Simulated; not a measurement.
# Quasi-harmonic thermodynamics of BP (F-43m), part 2 of 2

How much does BP expand with temperature?

What experiment has found for this phase:
- volume expansion coefficient 9.6 1e-6/K near room temperature (given in “Thermal expansion coefficients of high thermal conducting BAs and BP materials (three times its linear coefficient)”, 2019, arxiv:1906.04101)

DFT PBE, scalar-relativistic, plane waves, PAW (the session's first sound run).

So far. Step 2 (Probe on a coarse mesh): The start is under 1.3 GPa at this level and looks like an insulator or semiconductor on this mesh. Step 4 (Relaxing to small residual forces and stress): The residual pressure is 0.0044 GPa, small enough for phonons.

### 5. A new level, relaxed again

The functional, the potentials or the cutoff change, so the crystal is relaxed again at the new setting.

This step: DFT PBE+D3(BJ), scalar-relativistic, plane waves, PAW.

File input.yaml:

```yaml
crystal:
  lattice:
    - [0.0, 2.2741853227, 2.2741853227]
    - [2.2741853227, 0.0, 2.2741853227]
    - [2.2741853227, 2.2741853227, 0.0]
  atoms:
    - { symbol: B, position: [0.0, 0.0, 0.0] }
    - { symbol: P, position: [0.25, 0.25, 0.25] }
kpoints:
  mp_grid: { grid: [12, 12, 12] }
hamiltonian:
  xc: pbe
  dispersion: d3bj
scf:
  occupations: { method: fixed }
output:
  forces: true
  stress: true
  eigenvalues: true
relax:
  adjacent_minimum: "off"
  f_tol: 0.001
  max_steps: 60
  cell: { stress_tol: 0.01 }
```

Command:

```sh
$ dft run input.yaml --threads 4 --pin off --max-ram 16384MiB --backend cpu --events-out ev --progress --plain --runs-dir out
```

Numbers of over 12 decimals in the logs are rounded to 6 here.

Output:

```text
[...]
Crystal: 2 atoms, lattice volume = 23.524 Å³
Basis set: ecut = 420 eV, 459 PW (Γ), exchange–correlation on 48×48×48 points (8 copies of the dense FFT grid, shifted against one another)
Bands: 8, of which v1, the nominal top of the filled ones, is band 4 counted from 1 (3 counted from 0)
Symmetry: 24 space group operations
[...]
k-points: 72 of 1728 (time reversal used)
[...]
SCF iter   1: F=—  HF=-913.089777 eV  |F-HF|=—  |Δ(HF+E_count)|=         —  Δρ=1.57e-3  dr2=5.32e-4  ethr=1.77e-3  ⟨swp⟩=5.1  Hψ=4223  notcnv=0  defer=134
[...]
SCF iter   6: F=-913.089845 eV  HF=-913.089845 eV  |F-HF|=3.16e-8  |Δ(HF+E_count)|=   1.35e-7  Δρ=1.19e-5  dr2=4.34e-8  ethr=1.25e-9  ⟨swp⟩=8.9  Hψ=3606  notcnv=0
SCF 1 converged in 6 iterations: F = -913.089845 eV  dr2 = 4.34e-8
[...]
relax step   1: F+E_penalty+E_count = -913.08984461 eV  Δ(F+E_penalty+E_count) = +0.000e0 eV  max|allowed force component| = 3.238e-16 eV/Å  Δτ_max = 0.0000 Å  P = -4.385 GPa  Ω = 23.524 Å³  (6 SCF iters, dr2 threshold 1.00e-7 eV, accepted)
Crystal: 2 atoms, lattice volume = 23.173 Å³
[...]
SCF iter   4: F=-913.097145 eV  HF=-913.097144 eV  |F-HF|=1.83e-7  |Δ(HF+E_count)|=   4.52e-7  Δρ=3.85e-5  dr2=1.92e-7  ethr=2.50e-9  ⟨swp⟩=7.4  Hψ=4658  notcnv=0
SCF 2 converged in 4 iterations: F = -913.097145 eV  dr2 = 1.92e-7
[...]
relax step   2: F+E_penalty+E_count = -913.09714461 eV  Δ(F+E_penalty+E_count) = -7.300e-3 eV  max|allowed force component| = 9.252e-17 eV/Å  Δτ_max = 0.0000 Å  P = -1.997 GPa  Ω = 23.173 Å³  energy of the carried Pulay correction = +2.841e-4 eV  (4 SCF iters, dr2 threshold 2.00e-7 eV, accepted)
Crystal: 2 atoms, lattice volume = 22.888 Å³
[...]
SCF iter   4: F=-913.099110 eV  HF=-913.099110 eV  |F-HF|=1.44e-7  |Δ(HF+E_count)|=   1.25e-7  Δρ=3.35e-5  dr2=1.43e-7  ethr=2.50e-9  ⟨swp⟩=7.1  Hψ=4614  notcnv=0
SCF 3 converged in 4 iterations: F = -913.099110 eV  dr2 = 1.43e-7
relax step   3: F+E_penalty+E_count = -913.09911048 eV  Δ(F+E_penalty+E_count) = -1.966e-3 eV  max|allowed force component| = 1.110e-16 eV/Å  Δτ_max = 0.0000 Å  P = +0.077 GPa  Ω = 22.888 Å³  energy of the carried Pulay correction = +5.186e-4 eV  (4 SCF iters, dr2 threshold 2.00e-7 eV, accepted)
[...]
relax step   4: F+E_penalty+E_count = -913.09910442 eV  Δ(F+E_penalty+E_count) = +6.068e-6 eV  max|allowed force component| = 7.401e-17 eV/Å  Δτ_max = 0.0000 Å  P = -0.000 GPa  Ω = 22.898 Å³  energy of the carried Pulay correction = +5.101e-4 eV  (3 SCF iters, dr2 threshold 1.49e-8 eV, accepted)
[...]
relax step   5: F+E_penalty+E_count = -913.09862834 eV  Δ(F+E_penalty+E_count) = +4.761e-4 eV  max|allowed force component| = 1.110e-16 eV/Å  Δτ_max = 0.0000 Å  P = -0.027 GPa  Ω = 22.898 Å³  stress off target by 2.74e-2 GPa  SCF on the basis re-selected at this cell (its energy is not comparable with the rows above)  (7 SCF iters)
[...]
relax step   6: F+E_penalty+E_count = -913.09863174 eV  Δ(F+E_penalty+E_count) = -3.402e-6 eV  max|allowed force component| = 5.551e-17 eV/Å  Δτ_max = 0.0000 Å  P = -0.001 GPa  Ω = 22.895 Å³  energy of the carried Pulay correction = +3.088e-6 eV  (3 SCF iters, dr2 threshold 1.88e-9 eV, accepted)
[...]
SCF iter   5: F=-913.098632 eV  HF=-913.098632 eV  |F-HF|=2.27e-13  |Δ(HF+E_count)|=  7.05e-12  Δρ=3.05e-8  dr2=2.43e-13  ethr=1.00e-12  ⟨swp⟩=8.2  Hψ=4066  notcnv=0
SCF 7 converged in 5 iterations: F = -913.098632 eV  dr2 = 2.43e-13
relax step   7: F+E_penalty+E_count = -913.09863174 eV  Δ(F+E_penalty+E_count) = -1.528e-10 eV  max|allowed force component| = 6.476e-17 eV/Å  Δτ_max = 0.0000 Å  P = -0.001 GPa  Ω = 22.895 Å³  stress off target by 5.45e-4 GPa  SCF on the basis re-selected at this cell (its energy is not comparable with the rows above)  (5 SCF iters)
[...]
SCF converged after 5 iterations
Free energy (F): -913.098632 eV
[...]
Internal energy: -913.098632 eV  (E = F + TS)
E sigma→0 (E₀):  -913.098632 eV
Fermi energy:    9.542805 eV
[...]
--- Stress (GPa, compression-positive) ---
       -0.000545       0.000000      -0.000000
       -0.000000      -0.000545       0.000000
       -0.000000       0.000000      -0.000545
  P = ⅓ Tr σ = -0.0005 GPa (-0.005 kbar)
--- Band table (eV; the first three rows and the last of 72) ---
[...]
--- Relaxed structure (5 steps of the walk, 5 accepted, 2 SCFs on fresh bases) ---
[...]
cell:  # Å, volume = 22.8947 Å³
    - [0, 2.253728, 2.253728]
    - [2.253728, 0, 2.253728]
    - [2.253728, 2.253728, 0]
  atoms:
    - { symbol: B, position: [0, 0, 0] }
    - { symbol: P, position: [0.25, 0.25, 0.25] }
```

Elapsed: 3.2 s, on 4 threads of Arm Neoverse V2, shared host; peak memory 0.3 GiB; 11 s of CPU time.

Relaxation path:

| step | energy less that of the first step (eV) | largest force component (eV/Å) | pressure (GPa) | volume (Å³) |
| --- | --- | --- | --- | --- |
| 1 | 0.0000 | 0.0000 | -4.39 | 23.52 |
| 2 | -0.0073 | 0.0000 | -2.00 | 23.17 |
| 3 | -0.0093 | 0.0000 | 0.08 | 22.89 |
| 4 | -0.0093 | 0.0000 | 0.00 | 22.90 |
| 5* | -0.0088 | 0.0000 | -0.03 | 22.90 |
| 6 | -0.0088 | 0.0000 | 0.00 | 22.89 |
| 7* | -0.0088 | 0.0000 | 0.00 | 22.89 |

Relaxation steps marked * repeat the geometry before them on a plane-wave basis chosen anew for their cell, so energy and pressure can jump there.

Forces are held to the 24 operations that the run works with; a distortion that breaks them can't arise in this run.

| conventional cell, symmetrised | before | after | change |
| --- | --- | --- | --- |
| a (Å) | 4.548 | 4.507 | -0.9 % |
| b (Å) | 4.548 | 4.507 | -0.9 % |
| c (Å) | 4.548 | 4.507 | -0.9 % |
| volume (Å³/atom) | 11.76 | 11.45 | -2.7 % |

The relaxed structure:

```
B P
1.0
     0.00000    2.25373    2.25373
     2.25373    0.00000    2.25373
     2.25373    2.25373    0.00000
B P
1 1
Direct
  0.00000 0.00000 0.00000
  0.25000 0.25000 0.25000
```

Numbers from this step:

```
pressure          : -5.45e-4 GPa
gap on the k-mesh : 1.210 eV
volume per atom   : 11.45 Å³
```

The residual pressure is -5.4e-4 GPa, small enough for phonons.

### 6. Phonons on strained cells

Thermal expansion follows from how the free energy of the vibrations (and of the electrons in a metal) changes with strain, so the program makes strained cells, their phonons and a fit in one run.

input.yaml, the sections that differ from step 5:

```yaml
crystal:
  lattice:
    - [0.0, 2.2537283433, 2.2537283433]
    - [2.2537283433, 0.0, 2.2537283433]
    - [2.2537283433, 2.2537283433, 0.0]
  atoms:
    - { symbol: B, position: [0.0, 0.0, 0.0] }
    - { symbol: P, position: [0.25, 0.25, 0.25] }
output:
  eigenvalues: true
phonons:
  method: dfpt
  qmesh: [4, 4, 4]
  temperatures: { t_max: 800.0, t_step: 50 }
  thermal_expansion: {}
# kpoints, hamiltonian, scf: as in step 5
# relax: removed
```

Output:

```text
Warning: phonons: the dynamical matrix that this run interpolates holds no multipole term above the dipole-dipole one, and a site of this crystal is no centre of inversion, so its interpolated transverse optical and acoustic branches and sound speeds can stay off near Gamma, and the density of states and the thermodynamics with them. What a run solves at a wave vector of phonons.qpoints, Gamma apart, where the deck admits one, is free of this, and under fd what a larger phonons.supercell samples
[...]
Crystal: 2 atoms, lattice volume = 22.895 Å³
Basis set: ecut = 487.2 eV, 537 PW (Γ), exchange–correlation on 48×48×48 points (8 copies of the dense FFT grid, shifted against one another)
Bands: 8, of which v1, the nominal top of the filled ones, is band 4 counted from 1 (3 counted from 0)
Symmetry: 24 space group operations
[...]
k-points: 72 of 1728 (time reversal used)
[...]
SCF iter   1: F=—  HF=-913.100263 eV  |F-HF|=—  |Δ(HF+E_count)|=         —  Δρ=1.58e-3  dr2=4.80e-4  ethr=1.77e-3  ⟨swp⟩=5.2  Hψ=4222  notcnv=0  defer=136
[...]
SCF iter   8: F=-913.100354 eV  HF=-913.100354 eV  |F-HF|=4.55e-13  |Δ(HF+E_count)|=  5.56e-11  Δρ=5.47e-8  dr2=8.92e-13  ethr=1.00e-12  ⟨swp⟩=10.0  Hψ=3893  notcnv=0
SCF 1 converged in 8 iterations: F = -913.100354 eV  dr2 = 8.92e-13
[...]
relax step   1: F+E_penalty+E_count = -913.10035424 eV  Δ(F+E_penalty+E_count) = +0.000e0 eV  max|allowed force component| = 3.238e-16 eV/Å  Δτ_max = 0.0000 Å  (8 SCF iters, accepted)
SCF converged after 8 iterations
Free energy (F): -913.100354 eV
[...]
Internal energy: -913.100354 eV  (E = F + TS)
E sigma→0 (E₀):  -913.100354 eV
Fermi energy:    9.542684 eV
[...]
--- Stress (GPa, compression-positive) ---
       -0.009662       0.000000      -0.000000
       -0.000000      -0.009662       0.000000
       -0.000000       0.000000      -0.009662
  P = ⅓ Tr σ = -0.0097 GPa (-0.097 kbar)
--- Band table (eV; the first three rows and the last of 72) ---
[...]
── thermal expansion: 3 new cells, 3 in all ──
thermal expansion: variable-cell relaxation of cell 1
thermal expansion: relaxation of cell 1
thermal expansion: relaxation of cell 2
thermal expansion: relaxation of cell 3
── thermal expansion: 2 new cells, 5 in all ──
thermal expansion: relaxation of cell 4
thermal expansion: lower-state search of cell 4
thermal expansion: phonons of cell 4
thermal expansion: relaxation of cell 5
thermal expansion: phonons of cell 5
── thermal expansion: 5 new cells, 10 in all ──
thermal expansion: relaxation of cell 6
thermal expansion: relaxation of cell 7
thermal expansion: relaxation of cell 8
thermal expansion: relaxation of cell 9
thermal expansion: relaxation of cell 10
thermal expansion: phonons of cell 6
thermal expansion: phonons of cell 7
--- Relaxed structure (1 steps of the walk, 1 accepted, 0 SCFs on fresh bases) ---
  F+E_penalty+E_count = -913.10035424 eV   max|allowed force component| = 3.238e-16 eV/Å
  atoms:
    - { symbol: B, position: [0.0, 0.0, 0.0] }
    - { symbol: P, position: [0.25, 0.25, 0.25] }
--- Thermal expansion: 10 cells in 3 rounds, 0 GPa ---
  no lower state was reached at cell 4
  without vibrations: a 3.18719, b 3.18719, c 3.18719 Å, V 22.8934 Å³, B 170.57 GPa
  at 0 K: a 3.19631, b 3.19631, c 3.19631 Å, V 23.0904 Å³, B 167.12 GPa
  zero-point expansion: a +0.286, b +0.286, c +0.286, V +0.861 %
      T/K        a/Å        b/Å        c/Å       V/Å³ | expansion of a, b, c, V (1e-6/K)   | that of V in the mean from 25 °C | C_P, C_V (J/mol K of the cell) | B_T, B_S (GPa)
     0.00    3.19631    3.19631    3.19631    23.0904 |    0.00    0.00    0.00    0.00 |    3.07 |     0.000     0.000 |   167.12   167.12
   100.00    3.19633    3.19633    3.19633    23.0909 |    0.28    0.28    0.28    0.83 |    4.52 |     5.866     5.866 |   167.08   167.08
   200.00    3.19659    3.19659    3.19659    23.0966 |    1.49    1.49    1.49    4.47 |    6.62 |    18.839    18.830 |   166.74   166.82
   298.15    3.19729    3.19729    3.19729    23.1116 |    2.88    2.88    2.88    8.65 |       - |    29.060    29.008 |   166.02   166.31
   350.00    3.19782    3.19782    3.19782    23.1231 |    3.47    3.47    3.47   10.42 |    9.56 |    33.001    32.914 |   165.54   165.98
   450.00    3.19907    3.19907    3.19907    23.1503 |    4.31    4.31    4.31   12.93 |   11.02 |    38.361    38.188 |   164.51   165.26
   550.00    3.20054    3.20054    3.20054    23.1823 |    4.86    4.86    4.86   14.59 |   12.14 |    41.753    41.485 |   163.41   164.46
   650.00    3.20216    3.20216    3.20216    23.2175 |    5.25    5.25    5.25   15.74 |   13.03 |    43.986    43.621 |   162.27   163.63
   750.00    3.20389    3.20389    3.20389    23.2551 |    5.52    5.52    5.52   16.57 |   13.74 |    45.526    45.061 |   161.10   162.76
   800.00    3.20478    3.20478    3.20478    23.2746 |    5.63    5.63    5.63   16.90 |   14.05 |    46.123    45.609 |   160.50   162.31
  the static fit leaves 0.000 meV an atom of the energies and, of the stresses, 0.000 GPa of each cell's largest along a strain (root mean squares over the cells), whose Pulay part it has at -0.016 GPa
  vibrations' free energy: its fit passes through its cells
  the electrons' free energy at temperature is not in it: every band gap is over 0.83 eV
  free energies summed between the sampled wave vectors
  estimated error of the fitted expansion in any direction: up to 0.026e-6/K, at 800 K, with few degrees of freedom (an estimate, not a bound: it was exceeded on models of known expansion)
  the energies and the vibrations are of d3bj (s6 = 1.0, s8 = 0.7875, a1 = 0.4289, a2_bohr = 4.4407) at the weights and the pressure of the crystal at rest
  by sums over the sampled wave vectors an expansion of the volume parts by up to 0.34e-6/K
  by a static energy of one degree less an expansion of the volume parts by up to 0.00e-6/K
  band gaps on the cells' k-points are 1.166 to 1.259 eV
```

It took 4.2 min on 4 threads; peak memory 1.2 GiB; 16 min of CPU time.

Numbers from this step:

```
pressure                                         : -0.009662 GPa
volume expansion coefficient at 298 K            : 8.647 1e-6/K
C_P at 298 K                                     : 14.53 J/mol-atom/K
entropy at 298 K                                 : 9.868 J/mol-atom/K
isothermal bulk modulus at 298 K                 : 166.0 GPa
Grüneisen parameter at 298 K                     : 0.6887
volume at 298 K                                  : 11.56 Å³/atom
principal linear expansion coefficients at 298 K : 2.882, 2.882, 2.882 1e-6/K
```

Strained cells of the study; zero-point energy where phonons were solved; the pressures are stresses at a fixed cutoff and can carry an offset from the finite basis. Expansion cells, by row:

| cell | \|a\| (Å) | \|b\| (Å) | \|c\| (Å) | V (Å³/atom) | E - E_lowest (meV/atom) | pressure, compression positive (GPa) | gap (eV) | zero-point energy (meV/atom) |
| --- | --- | --- | --- | --- | --- | --- | --- | --- |
| 1 | 3.187 | 3.187 | 3.187 | 11.45 | 0 | -0.025 | 1.21 | - |
| 2 | 3.213 | 3.213 | 3.213 | 11.72 | 3.449 | -3.921 | 1.245 | - |
| 3 | 3.162 | 3.162 | 3.162 | 11.18 | 3.514 | 4.238 | 1.175 | - |
| 4 | 3.187 | 3.187 | 3.187 | 11.45 | 0 | -0.044 | 1.21 | 102.8 |
| 5 | 3.203 | 3.203 | 3.203 | 11.62 | 1.383 | -2.523 | 1.232 | 101.3 |
| 6 | 3.195 | 3.195 | 3.195 | 11.54 | 0.363 | -1.316 | 1.221 | 102 |
| 7 | 3.212 | 3.212 | 3.212 | 11.71 | 3.144 | -3.751 | 1.243 | 100.5 |
| 8 | 3.156 | 3.156 | 3.156 | 11.11 | 5.492 | 5.352 | 1.166 | - |
| 9 | 3.172 | 3.172 | 3.172 | 11.28 | 1.345 | 2.579 | 1.188 | - |
| 10 | 3.224 | 3.224 | 3.224 | 11.85 | 6.991 | -5.486 | 1.259 | - |

Quasi-harmonic; a, b, c are the run's own cell vectors. Expansion, by row:

| T (K) | a (Å) | b (Å) | c (Å) | alpha (deg) | beta (deg) | gamma (deg) | cell volume (Å³/cell) | alpha_a (1e-6/K) | alpha_b (1e-6/K) | alpha_c (1e-6/K) | alpha_V (1e-6/K) | C_P (J/mol-atom/K) | C_V (J/mol-atom/K) | S (J/mol-atom/K) | B_T (GPa) | B_S (GPa) | Grueneisen | extrapolation | fit error (1e-6/K) |
| --- | --- | --- | --- | --- | --- | --- | --- | --- | --- | --- | --- | --- | --- | --- | --- | --- | --- | --- | --- |
| 0 | 3.196 | 3.196 | 3.196 | 60 | 60 | 60 | 23.09 | 0 | 0 | 0 | 0 | 0 | 0 | 0 | 167.1 | 167.1 | - | 0 | 0 |
| 50 | 3.196 | 3.196 | 3.196 | 60 | 60 | 60 | 23.09 | 0.04 | 0.04 | 0.04 | 0.11 | 0.384 | 0.384 | 0.106 | 167.1 | 167.1 | 0.324 | 0 | 0 |
| 100 | 3.196 | 3.196 | 3.196 | 60 | 60 | 60 | 23.09 | 0.28 | 0.28 | 0.28 | 0.83 | 2.933 | 2.933 | 1.048 | 167.1 | 167.1 | 0.33 | 0 | 0 |
| 150 | 3.196 | 3.196 | 3.196 | 60 | 60 | 60 | 23.09 | 0.79 | 0.79 | 0.79 | 2.36 | 6.235 | 6.234 | 2.859 | 167 | 167 | 0.439 | 0 | 0 |
| 200 | 3.197 | 3.197 | 3.197 | 60 | 60 | 60 | 23.1 | 1.49 | 1.49 | 1.49 | 4.47 | 9.42 | 9.415 | 5.095 | 166.7 | 166.8 | 0.55 | 0 | 0 |
| 250 | 3.197 | 3.197 | 3.197 | 60 | 60 | 60 | 23.1 | 2.23 | 2.23 | 2.23 | 6.7 | 12.25 | 12.24 | 7.509 | 166.4 | 166.6 | 0.633 | 0 | 0.01 |
| 298.1 | 3.197 | 3.197 | 3.197 | 60 | 60 | 60 | 23.11 | 2.88 | 2.88 | 2.88 | 8.65 | 14.53 | 14.5 | 9.868 | 166 | 166.3 | 0.689 | 0 | 0.01 |
| 300 | 3.197 | 3.197 | 3.197 | 60 | 60 | 60 | 23.11 | 2.91 | 2.91 | 2.91 | 8.72 | 14.61 | 14.58 | 9.959 | 166 | 166.3 | 0.69 | 0 | 0.01 |
| 350 | 3.198 | 3.198 | 3.198 | 60 | 60 | 60 | 23.12 | 3.47 | 3.47 | 3.47 | 10.42 | 16.5 | 16.46 | 12.36 | 165.5 | 166 | 0.73 | 0 | 0.01 |
| 400 | 3.198 | 3.198 | 3.198 | 60 | 60 | 60 | 23.14 | 3.93 | 3.93 | 3.93 | 11.8 | 18 | 17.93 | 14.66 | 165 | 165.6 | 0.757 | 0 | 0.01 |
| 450 | 3.199 | 3.199 | 3.199 | 60 | 60 | 60 | 23.15 | 4.31 | 4.31 | 4.31 | 12.93 | 19.18 | 19.09 | 16.85 | 164.5 | 165.3 | 0.777 | 0 | 0.01 |
| 500 | 3.2 | 3.2 | 3.2 | 60 | 60 | 60 | 23.17 | 4.61 | 4.61 | 4.61 | 13.84 | 20.12 | 20.01 | 18.93 | 164 | 164.9 | 0.791 | 0 | 0.01 |
| 550 | 3.201 | 3.201 | 3.201 | 60 | 60 | 60 | 23.18 | 4.86 | 4.86 | 4.86 | 14.59 | 20.88 | 20.74 | 20.88 | 163.4 | 164.5 | 0.802 | 0 | 0.01 |
| 600 | 3.201 | 3.201 | 3.201 | 60 | 60 | 60 | 23.2 | 5.07 | 5.07 | 5.07 | 15.21 | 21.49 | 21.33 | 22.72 | 162.8 | 164.1 | 0.811 | 0 | 0.01 |
| 650 | 3.202 | 3.202 | 3.202 | 60 | 60 | 60 | 23.22 | 5.25 | 5.25 | 5.25 | 15.74 | 21.99 | 21.81 | 24.46 | 162.3 | 163.6 | 0.819 | 0 | 0.01 |
| 700 | 3.203 | 3.203 | 3.203 | 60 | 60 | 60 | 23.24 | 5.39 | 5.39 | 5.39 | 16.18 | 22.41 | 22.2 | 26.11 | 161.7 | 163.2 | 0.824 | 0 | 0.01 |
| 750 | 3.204 | 3.204 | 3.204 | 60 | 60 | 60 | 23.26 | 5.52 | 5.52 | 5.52 | 16.57 | 22.76 | 22.53 | 27.67 | 161.1 | 162.8 | 0.829 | 0 | 0.02 |
| 800 | 3.205 | 3.205 | 3.205 | 60 | 60 | 60 | 23.27 | 5.63 | 5.63 | 5.63 | 16.9 | 23.06 | 22.8 | 29.15 | 160.5 | 162.3 | 0.834 | 0 | 0.03 |

Expansion coefficient against temperature; values in 1e-6/K:

| temperature (K) | volume | principal 1 |
| --- | --- | --- |
| 0 | 0 | 0 |
| 50 | 0.11 | 0.04 |
| 100 | 0.83 | 0.28 |
| 150 | 2.36 | 0.79 |
| 200 | 4.47 | 1.49 |
| 250 | 6.7 | 2.23 |
| 298 | 8.65 | 2.88 |
| 300 | 8.72 | 2.91 |
| 350 | 10.4 | 3.47 |
| 400 | 11.8 | 3.93 |
| 450 | 12.9 | 4.31 |
| 500 | 13.8 | 4.61 |
| 550 | 14.6 | 4.86 |
| 600 | 15.2 | 5.07 |
| 650 | 15.7 | 5.25 |
| 700 | 16.2 | 5.39 |
| 750 | 16.6 | 5.52 |
| 800 | 16.9 | 5.63 |

At 298 K the volume expansion is 8.65 × 10⁻⁶/K and B_T is 166 GPa. The program raised the cutoff to 487.2 eV by itself: with no cutoff typed, the study takes about 1.16 times the default for its relaxations and scales it with the volume for the phonons.

### 7. What came out

```yaml
settings_of_these_figures: PBE+D3(BJ), 487.2 eV, k 12×12×12, q 4×4×4
volume_expansion_coefficient_at_298_k: 8.647 1e-6/K
c_p_at_298_k: 14.53 J/mol-atom/K
entropy_at_298_k: 9.868 J/mol-atom/K
isothermal_bulk_modulus_at_298_k: 166.0 GPa
grueneisen_parameter_at_298_k: 0.6887
volume_at_298_k: 11.56 Å³/atom
principal_linear_expansion_coefficients_at_298_k: 2.882, 2.882, 2.882 1e-6/K
```

What this shows: Near room temperature BP expands by 8.65 × 10⁻⁶/K in volume by PBE+D3(BJ), with C_P = 14.5 J/(mol K) per mole of atoms and B_T = 166 GPa. C_P at room temperature is 58 % of the classical 3R an atom, so the stiffest modes are still partly frozen out. A measured volume expansion coefficient near room temperature is 9.6 1e-6/K (arxiv:1906.04101); the calculated 8.65 1e-6/K differs by -10 %. The interpolation has no quadrupole term, so branches near the zone centre are less sure, since this crystal has sites that are not centres of inversion. The dispersion term is taken with its C6 weights frozen at the crystal at rest, in the force constants and, in the expansion study, in the energies too.

[Logs are printed without paths, hosts, clocks, repeated set-up lines and the standing remarks that a program may print on its own settings, such as how far it seeks lower states.]

[Hosts, paths, dates, database ids (printed as entryN), source tags and the programs' standing remarks are cut or masked in the printed files.]

[A step with changed settings may run another functional than the one named; its input shows which.]

[Pressures of single members of a volume series are the stress at the run's cutoff; with an incomplete basis they can lie off −dE/dV of the same runs, and they are not shown converged.]
